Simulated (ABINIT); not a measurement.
GaP (F-43m), treated twice.

Symmetry: F-43m, No. 216, cubic system. Conventional cell: a = 5.450 Å, b = 5.450 Å, c = 5.450 Å, α = 90.00°, β = 90.00°, γ = 90.00°. Ga has 4 P at 2.36 Å nearest. Nearest to P lie 4 Ga at 2.36 Å. Farther neighbours are not listed.

```xyz
2
Lattice="0.0000 2.7252 2.7252 2.7252 0.0000 2.7252 2.7252 2.7252 0.0000" Properties=species:S:1:pos:R:3 pbc="T T T"
Ga    0.0000    0.0000    0.0000
P     1.3626    1.3626    1.3626
```

The cell and positions come from the Crystallography Open Database and are kept as given unless a step says otherwise.

The first (ABINIT, G0W0 on LDA, norm-conserving files, 4×4×4 mesh, 165 bands, screening to 264 eV, Godby-Needs plasmon pole) moved the gap on the mesh from 1.49 eV to 2.36 eV.

What gap does the second give (ABINIT, QSGW on LDA, norm-conserving files, 4×4×4 mesh, 165 bands, screening to 264 eV, Godby-Needs plasmon pole, carried to self-consistency)?

2.54 eV, that is +0.18 eV from the first. Updating levels and orbitals weakens the screening, and without vertex terms the gap overshoots.

The 4×4×4 mesh is coarse for this cell, which bears on the long-range parts of exchange and screening.

In the updated screening the q = 0 part is built from Kohn-Sham bands under a rigid shift, the other q from the quasiparticle levels.

Wall times in the study that this comes from, which may hold more runs than are used here (ABINIT, LDA, GaP, 2 atoms, cutoff 45 Ha), all on 4 MPI ranks of Arm Neoverse V2, shared host:

| run | k-mesh | bands | screening cutoff | frequencies | runs | wall time |
| --- | --- | --- | --- | --- | --- | --- |
| SCF | 6×6×6 | – | – | – | 1 | 13 s |
| states at fixed density | 4×4×4 | 173 | – | – | 1 | 98 s |
| screening | 4×4×4 | 165 | 9.7 Ha | plasmon pole | 1 | 80 s |
| G0W0 self-energy | 4×4×4 | 165 | 9.7 Ha | plasmon pole | 1 | 51 s |
| QSGW self-energy, one cycle | 4×4×4 | 165 | 9.7 Ha | plasmon pole | 6 | 11 min each |
| screening, one cycle | 4×4×4 | 165 | 9.7 Ha | plasmon pole | 10 | 10 to 60 s each |

Each time is that of one step. Some steps read the files of earlier runs, which need not all be listed here.

[Paths, hosts, dates, memory and timing lines, banners, echoed tables and standing remarks are left out of the program output.]

[Logs are printed without paths, hosts, clocks, repeated set-up lines and the standing remarks that a program may print on its own settings, such as how far it seeks lower states.]

[Runs of the session that timed out or met a known fault of the program may be left out.]

[Hosts, paths, dates, database ids (printed as entryN), source tags and the programs' standing remarks are cut or masked in the printed files.]

[G0W0 gaps are taken among the corrected bands and points alone; a level outside them can change the order at an edge.]

[Where the unnamed code stands beside ABINIT at settings called matched, ABINIT's density can come from a denser mesh and the files from another edition; pairs whose starting gaps differed by over 0.03 eV were left out, so agreement reads better than it is.]
